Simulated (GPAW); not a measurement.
**SiO2 (Quartz): what the settings do to the optical spectrum**

Settings are changed, step by step, from a base run on SiO2 (Quartz).

Main program and level: GPAW 26.7.0; DFT, PBE, plane-wave PAW (GPAW data sets), scalar-relativistic, RPA, optical limit.

Most raw output is cut from this account.

### Step 1. Starting point

Symmetry: P3_121, No. 152, trigonal system. Conventional cell: a = 4.916 Å, b = 4.916 Å, c = 5.409 Å, α = 90.00°, β = 90.00°, γ = 120.00°. Si has 4 O at 1.61 Å nearest. O has 2 Si at 1.61 Å nearest. Farther neighbours and most contacts between anions are not listed.

### Step 2. Ground state

The self-consistent density comes first; it also tells whether there is a gap, which decides the occupations and the need for a Drude term.

This step: DFT, PBE, plane-wave PAW (GPAW data sets), scalar-relativistic, ground state (GPAW 26.7.0).

File gs.py:

```python
from ase import Atoms
from ase.dft.bandgap import bandgap
from gpaw import GPAW, PW, FermiDirac

atoms = Atoms(['Si', 'Si', 'Si', 'O', 'O', 'O', 'O', 'O', 'O'],
              cell=[[4.915800000000, 0.000000000000, 0.000000000000],
                    [-2.457900000000, 4.257207679900, 0.000000000000],
                    [0.000000000000, 0.000000000000, 5.409100000000]],
              scaled_positions=[[0.469700000000, 0.469700000000, 0.000000000000],
                                [0.000000000000, 0.530300000000, 0.666666666700],
                                [0.530300000000, 0.000000000000, 0.333333333300],
                                [0.853800000000, 0.268000000000, 0.452333333300],
                                [0.732000000000, 0.585800000000, 0.785666666700],
                                [0.414200000000, 0.146200000000, 0.119000000000],
                                [0.268000000000, 0.853800000000, 0.547666666700],
                                [0.585800000000, 0.732000000000, 0.214333333300],
                                [0.146200000000, 0.414200000000, 0.881000000000]],
              pbc=[True, True, True])
atoms.calc = GPAW(mode=PW(550), xc='PBE', kpts={'size': (6, 6, 5), 'gamma': True},
                  occupations=FermiDirac(0.05), maxiter=150, txt='gs.txt')
print('energy (eV)', atoms.get_potential_energy())
print('Fermi level (eV)', atoms.calc.get_fermi_level())
print('valence electrons', atoms.calc.get_number_of_electrons())
print('gap (eV)', bandgap(atoms.calc, output=None)[0])
print('direct gap (eV)', bandgap(atoms.calc, direct=True, output=None)[0])
atoms.calc.write('gs.gpw')
```

On the command line:

```console
OMP_NUM_THREADS=1 python gs.py
```

Wall time 1.8 min (1 thread of Arm Neoverse V1, shared host); peak memory 0.31 GiB.

Read-outs, printed or worked out from the files:

```
energy                 : -70.3478 eV
Fermi energy           : 2.684 eV
gap on the k-mesh      : 6.017 eV
direct gap on the mesh : 6.335 eV
electrons              : 48
```

There is a gap, 6.02 eV on this mesh (points off the mesh can give less), so no carriers' term is needed.

### Step 3. Bands for the response

At the fixed density, many empty bands are solved on the mesh of the response, since the spectrum sums over them.

This step: DFT, PBE, plane-wave PAW (GPAW data sets), scalar-relativistic, bands at fixed density (GPAW 26.7.0).

File nscf.py:

```python
from ase.dft.bandgap import bandgap
from gpaw import GPAW, FermiDirac

calc = GPAW('gs.gpw').fixed_density(kpts={'size': (6, 6, 5), 'gamma': True}, nbands=72, convergence={'bands': 66},
                                    occupations=FermiDirac(0.001), txt='nscf.txt')
print('gap (eV)', bandgap(calc, output=None)[0])
print('direct gap (eV)', bandgap(calc, direct=True, output=None)[0])
print('top band over the Fermi level (eV)', min(calc.get_eigenvalues(kpt=k)[65] for k in range(len(calc.get_ibz_k_points()))) - calc.get_fermi_level())
calc.write('full.gpw', mode='all')
```

On the command line:

```console
OMP_NUM_THREADS=1 python nscf.py
```

Wall time 8.4 min (1 thread); peak memory 0.46 GiB.

### Step 4. Dielectric function, RPA

Transitions between filled and empty bands, summed over the zone, give the optical response, so mesh, band count and broadening shape it.

The induced potential is part of this response.

This step: DFT, PBE, plane-wave PAW (GPAW data sets), scalar-relativistic, RPA, optical limit (GPAW 26.7.0).

File df.py:

```python
from gpaw.response.df import DielectricFunction

df = DielectricFunction('full.gpw', frequencies={'type': 'nonlinear', 'domega0': 0.03, 'omega2': 8},
                        ecut=50,
                        eta=0.12,
                        nbands=66,
                        txt='df.txt')
for direction in ['x', 'z']:
    df.get_dielectric_function(xc='RPA', direction=direction, filename=f'df_{direction}.csv')
```

On the command line:

```console
OMP_NUM_THREADS=1 python df.py
```

Elapsed: 57 s, on 1 thread; peak memory 0.39 GiB.

Read-outs, printed or worked out from the files:

* electronic dielectric constant ε∞, mean over x, y and z (by symmetry where fewer were run): 2.319

Sum at mesh points, not converged in k; values under the direct gap are tails of Lorentzian lines. Im ε against photon energy; read off at these points:

```csv
photon energy (eV),E ∥ x,E ∥ z
0.00,0,0
0.50,9.7e-4,0.00101
1.00,0.00197,0.00205
1.50,0.00301,0.00315
2.00,0.00414,0.00433
2.50,0.00539,0.00564
3.00,0.00681,0.00712
3.50,0.00846,0.00886
4.00,0.0104,0.0110
4.50,0.0129,0.0136
5.00,0.0161,0.0170
5.50,0.0205,0.0216
6.00,0.0272,0.0285
6.50,0.0406,0.0405
7.00,0.0714,0.0689
7.50,0.243,0.241
8.00,0.600,0.760
8.50,0.695,0.703
9.00,1.28,1.61
9.50,1.95,2.55
9.68,2.23,3.07
10.00,2.71,2.81
10.50,2.95,2.33
11.00,2.37,2.27
11.50,1.95,1.78
12.00,1.80,2.07
12.50,1.89,1.77
13.00,1.89,2.06
13.50,1.86,1.80
```

The Im ε (E ∥ x) has its highest peak at 10.4 eV. 

### Step 5. Scissors of 0.25 eV

The gap is opened by hand; the transitions move up and the static response falls.

df.py, as its differences from that of step 4:

```diff
@@ -6,2 +6,3 @@
                         nbands=66,
+                        eshift=0.25,
                         txt='df.txt')
```

On the command line:

```console
OMP_NUM_THREADS=1 python df.py
```

Wall time 57 s (1 thread); peak memory 0.39 GiB.

This step gave:

- electronic dielectric constant ε∞, mean over x, y and z (by symmetry where fewer were run): 2.296

The runs together, line E ∥ x. Im ε, E ∥ x against photon energy; read off at these points:

```csv
photon energy (eV),base run,scissors of 0.25 eV
0.00,0,0
0.50,9.7e-4,9.1e-4
1.00,0.00197,0.00184
1.50,0.00301,0.00282
2.00,0.00414,0.00387
2.50,0.00539,0.00502
3.00,0.00681,0.00632
3.50,0.00846,0.00782
4.00,0.0104,0.00960
4.50,0.0129,0.0118
5.00,0.0161,0.0146
5.50,0.0205,0.0183
6.00,0.0272,0.0236
6.50,0.0406,0.0328
7.00,0.0714,0.0545
7.50,0.243,0.106
8.00,0.600,0.316
8.50,0.695,0.857
9.00,1.28,0.916
9.50,1.95,1.68
10.00,2.71,2.25
10.50,2.95,2.84
10.66,2.74,3.04
11.00,2.37,2.63
11.50,1.95,2.08
12.00,1.80,1.81
12.50,1.89,1.88
13.00,1.89,1.94
13.50,1.86,1.85
```

ε∞ goes from 2.32 to 2.30, at about the same cost with the bands' step included (this step alone took 57 s, against 57 s).

The Im ε, E ∥ x (base run) has its highest peak at 10.4 eV. 

### Step 6. Scissors of 0.5 eV

A scissors shift moves all empty bands up rigidly, as a cheap stand-in for the quasiparticle correction.

df.py, as its differences from that of step 5:

```diff
@@ -6,3 +6,3 @@
                         nbands=66,
-                        eshift=0.25,
+                        eshift=0.5,
                         txt='df.txt')
```

On the command line:

```console
OMP_NUM_THREADS=1 python df.py
```

Run time: 57 s. Hardware: 1 thread; peak memory 0.39 GiB.

Numbers from this step:

| Quantity | Value |
| --- | --- |
| electronic dielectric constant ε∞, mean over x, y and z (by symmetry where fewer were run) | 2.273 |

The runs together, line E ∥ x. The Im ε, E ∥ x by photon energy; read off at these points:

```csv
photon energy (eV),base run,scissors of 0.5 eV
0.00,0,0
0.50,9.7e-4,8.5e-4
1.00,0.00197,0.00173
1.50,0.00301,0.00264
2.00,0.00414,0.00362
2.50,0.00539,0.00468
3.00,0.00681,0.00588
3.50,0.00846,0.00725
4.00,0.0104,0.00886
4.50,0.0129,0.0108
5.00,0.0161,0.0133
5.50,0.0205,0.0164
6.00,0.0272,0.0208
6.50,0.0406,0.0275
7.00,0.0714,0.0409
7.50,0.243,0.0716
8.00,0.600,0.242
8.50,0.695,0.599
9.00,1.28,0.697
9.50,1.95,1.27
10.00,2.71,1.95
10.50,2.95,2.71
10.88,2.51,3.01
11.00,2.37,2.95
11.50,1.95,2.38
12.00,1.80,1.96
12.50,1.89,1.80
13.00,1.89,1.89
13.50,1.86,1.89
```

ε∞ goes from 2.32 to 2.27, at about the same cost with the bands' step included (this step alone took 57 s, against 57 s).

The Im ε, E ∥ x (base run) has its highest peak at 10.4 eV. 

### Step 7. Scissors of 0.75 eV

df.py, as its differences from that of step 6:

```diff
@@ -6,3 +6,3 @@
                         nbands=66,
-                        eshift=0.5,
+                        eshift=0.75,
                         txt='df.txt')
```

On the command line:

```console
OMP_NUM_THREADS=1 python df.py
```

It took 57 s on 1 thread; peak memory 0.39 GiB.

Numbers from this step:

| Item | Value |
| --- | --- |
| electronic dielectric constant ε∞, mean over x, y and z (by symmetry where fewer were run) | 2.251 |

The runs together, line E ∥ x. The Im ε, E ∥ x by photon energy; read off at these points:

```csv
photon energy (eV),base run,scissors of 0.75 eV
0.00,0,0
0.50,9.7e-4,8.0e-4
1.00,0.00197,0.00162
1.50,0.00301,0.00248
2.00,0.00414,0.00339
2.50,0.00539,0.00438
3.00,0.00681,0.00548
3.50,0.00846,0.00674
4.00,0.0104,0.00821
4.50,0.0129,0.00996
5.00,0.0161,0.0121
5.50,0.0205,0.0149
6.00,0.0272,0.0186
6.50,0.0406,0.0239
7.00,0.0714,0.0330
7.50,0.243,0.0547
8.00,0.600,0.107
8.50,0.695,0.316
9.00,1.28,0.855
9.50,1.95,0.914
10.00,2.71,1.68
10.50,2.95,2.25
11.00,2.37,2.84
11.18,2.11,3.04
11.50,1.95,2.63
12.00,1.80,2.09
12.50,1.89,1.82
13.00,1.89,1.88
13.50,1.86,1.94
```

ε∞ goes from 2.32 to 2.25, at about the same cost with the bands' step included (this step alone took 57 s, against 57 s).

The Im ε, E ∥ x (base run) has its highest peak at 10.4 eV. 

### Step 8. Scissors of 1 eV

df.py, as its differences from that of step 7:

```diff
@@ -6,3 +6,3 @@
                         nbands=66,
-                        eshift=0.75,
+                        eshift=1,
                         txt='df.txt')
```

On the command line:

```console
OMP_NUM_THREADS=1 python df.py
```

Run time: 57 s. Hardware: 1 thread; peak memory 0.39 GiB.

This step gave:

| Quantity | Value |
| --- | --- |
| electronic dielectric constant ε∞, mean over x, y and z (by symmetry where fewer were run) | 2.230 |

The runs together, line E ∥ x. Table of Im ε, E ∥ x by photon energy; read off at these points:

```csv
photon energy (eV),base run,scissors of 1 eV
0.00,0,0
0.50,9.7e-4,7.5e-4
1.00,0.00197,0.00153
1.50,0.00301,0.00233
2.00,0.00414,0.00318
2.50,0.00539,0.00410
3.00,0.00681,0.00513
3.50,0.00846,0.00628
4.00,0.0104,0.00762
4.50,0.0129,0.00920
5.00,0.0161,0.0111
5.50,0.0205,0.0135
6.00,0.0272,0.0167
6.50,0.0406,0.0211
7.00,0.0714,0.0277
7.50,0.243,0.0411
8.00,0.600,0.0720
8.50,0.695,0.244
9.00,1.28,0.596
9.50,1.95,0.700
10.00,2.71,1.28
10.50,2.95,1.95
11.00,2.37,2.71
11.40,2.03,3.03
11.50,1.95,2.95
12.00,1.80,2.37
12.50,1.89,1.95
13.00,1.89,1.80
13.50,1.86,1.89
```

ε∞ goes from 2.32 to 2.23, at about the same cost with the bands' step included (this step alone took 57 s, against 57 s).

The Im ε, E ∥ x (base run) has its highest peak at 10.4 eV. 

### Step 9. Scissors of 1.5 eV

df.py, as its differences from that of step 8:

```diff
@@ -6,3 +6,3 @@
                         nbands=66,
-                        eshift=1,
+                        eshift=1.5,
                         txt='df.txt')
```

On the command line:

```console
OMP_NUM_THREADS=1 python df.py
```

It took 58 s on 1 thread; peak memory 0.39 GiB.

Numbers from this step:

* electronic dielectric constant ε∞, mean over x, y and z (by symmetry where fewer were run): 2.191

The runs together, line E ∥ x. The Im ε, E ∥ x by photon energy; read off at these points:

```csv
photon energy (eV),base run,scissors of 1.5 eV
0.0,0,0
0.5,9.7e-4,6.7e-4
1.0,0.00197,0.00136
1.5,0.00301,0.00207
2.0,0.00414,0.00282
2.5,0.00539,0.00362
3.0,0.00681,0.00451
3.5,0.00846,0.00550
4.0,0.0104,0.00662
4.5,0.0129,0.00793
5.0,0.0161,0.00949
5.5,0.0205,0.0114
6.0,0.0272,0.0138
6.5,0.0406,0.0169
7.0,0.0714,0.0213
7.5,0.243,0.0279
8.0,0.600,0.0413
8.5,0.695,0.0721
9.0,1.28,0.242
9.5,1.95,0.607
10.0,2.71,0.700
10.5,2.95,1.28
11.0,2.37,1.96
11.5,1.95,2.71
12.0,1.80,2.95
12.5,1.89,2.38
13.0,1.89,1.95
13.5,1.86,1.81
```

ε∞ goes from 2.32 to 2.19, at about the same cost with the bands' step included (this step alone took 58 s, against 57 s).

The Im ε, E ∥ x (base run) has its highest peak at 10.4 eV. 

### Step 10. Runs side by side

Times include the step that made the bands; memory is that of the last step alone.

Times are for 1 thread of Arm Neoverse V1, shared host. Results by setting:

```csv
no.,run,"electronic dielectric constant ε∞, mean over x, y and z (by symmetry where fewer were run)",time,memory (GiB)
1,"dielectric function, RPA",2.319,9.4 min,0.39
2,scissors of 0.25 eV,2.296,9.4 min,0.39
3,scissors of 0.5 eV,2.273,9.4 min,0.39
4,scissors of 0.75 eV,2.251,9.4 min,0.39
5,scissors of 1 eV,2.230,9.4 min,0.39
6,scissors of 1.5 eV,2.191,9.4 min,0.39
```

### Step 11. Outcome

```json
{"electronic dielectric constant ε∞, mean over x, y and z (by symmetry where fewer were run) (RPA)": "2.32"}
```

What this shows: ε∞ moves most in “scissors of 1.5 eV” (-6 %), “scissors of 1 eV” (-4 %) and “scissors of 0.75 eV” (-3 %). On the mesh the gap is 6.02 eV and the least direct gap 6.33 eV, so on this mesh the band edges lie at different points. Across the runs of step 10 the electronic dielectric constant ε∞, mean over x, y and z (by symmetry where fewer were run) runs from 2.19 (scissors of 1.5 eV) to 2.32 (dielectric function, RPA). Excitons and phonon-assisted transitions are missing; PBE gaps are as a rule too small, which pulls the onset down and ε∞ up. In this version of GPAW the matrix elements of the optical limit are incomplete, which can lower ε − 1 by up to a tenth where first-row anions or d states rule, and shift it by more in d metals. In the base run the sum runs over mesh points 0.25 Å⁻¹ apart with no interpolation, so peaks are partly noise of the mesh and static values carry its error.

[Machine, clock and banner lines and Python warnings are left out of the logs.]

[Logs are printed without paths, hosts, clocks, repeated set-up lines and the standing remarks that a program may print on its own settings, such as how far it seeks lower states.]

[Hosts, paths, dates, database ids (printed as entryN), source tags and the programs' standing remarks are cut or masked in the printed files.]
